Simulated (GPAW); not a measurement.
Two runs for the Cu K edge of atom 1 in CrCuO2 (R-3m). Run A: GPAW, LDA + U (Cr 3.7 eV and Cu 5 eV), full core hole (charged cell), 16-atom cell with 5.9 Å between holes, 3×3×3 k points, dipole transitions, Gaussian full width 1.55 eV up to 4 eV, rising linearly to 3.5 eV at 25 eV. Run B differs in one choice.

Energy from the lowest empty level; intensity scaled to a mean of 1 over the first 20 eV:

| E (eV) | A | B |
| --- | --- | --- |
| -2.0 | 0.00 | 0.00 |
| -1.0 | 0.02 | 0.01 |
| 0.0 | 0.27 | 0.17 |
| 1.0 | 0.97 | 0.79 |
| 2.0 | 0.83 | 0.91 |
| 3.0 | 0.52 | 0.53 |
| 4.0 | 0.46 | 0.52 |
| 5.0 | 0.53 | 0.59 |
| 6.0 | 0.45 | 0.42 |
| 7.0 | 0.37 | 0.50 |
| 8.0 | 0.88 | 1.11 |
| 9.0 | 1.19 | 1.14 |
| 10.0 | 0.94 | 1.00 |
| 11.0 | 1.26 | 1.45 |
| 12.0 | 1.54 | 1.50 |
| 13.0 | 1.24 | 1.16 |
| 14.0 | 1.03 | 1.13 |
| 15.0 | 1.14 | 1.37 |
| 16.0 | 1.46 | 1.59 |
| 17.0 | 1.67 | 1.49 |
| 18.0 | 1.53 | 1.22 |
| 19.0 | 1.23 | 0.95 |
| 20.0 | 0.95 | 0.71 |
| 21.0 | 0.71 | 0.56 |
| 22.0 | 0.58 | 0.55 |
| 23.0 | 0.57 | 0.64 |
| 24.0 | 0.64 | 0.71 |
| 25.0 | 0.70 | 0.72 |
| 26.0 | 0.71 | 0.70 |
| 27.0 | 0.67 | 0.67 |
| 28.0 | 0.62 | 0.68 |
| 29.0 | 0.62 | 0.75 |
| 30.0 | 0.68 | 0.89 |
| 31.0 | 0.81 | 1.10 |

Q: What was changed?
a) the broadening
b) the volume of the cell
c) the size of the supercell
d) the plane-wave cutoff

(b): run B changes the volume scale from 1 to 1.09. Against the first run the r.m.s. difference is 15 %. The highest intensity below 24 eV goes from 17.0 eV (1.67) to 16.2 eV (1.60). Other settings could leave a like mark; this is the one that was changed.

Run times and hardware (GPAW, LDA+U, spin-polarised, CrCuO2, cutoff 500 eV), all on 2 MPI ranks of Arm Neoverse V1, shared host:

| run | atoms | k-mesh | spectrum's k-mesh | empty bands | core hole | wall time |
| --- | --- | --- | --- | --- | --- | --- |
| SCF | 4 | 10×10×10 | – | – | – | 7.7 min |
| core-level spectrum | 16 | 3×3×3 | 3×3×3 | 127 | FCH | 7.7 min |
| core-level spectrum | 16 | 3×3×3 | 3×3×3 | 136 | FCH | 8.9 min |

[Hosts, paths, dates, database ids (printed as entryN), source tags and the programs' standing remarks are cut or masked in the printed files.]

[Lists of maxima count a maximum above −3 eV only where it reaches 4 % of the highest in the window and stands out from its surroundings by 2 % of it (1.5 % where it reaches 55 %); shoulders and weaker maxima are passed over, and of the rest the first, up to two pre-edge ones and the few strongest are named.]
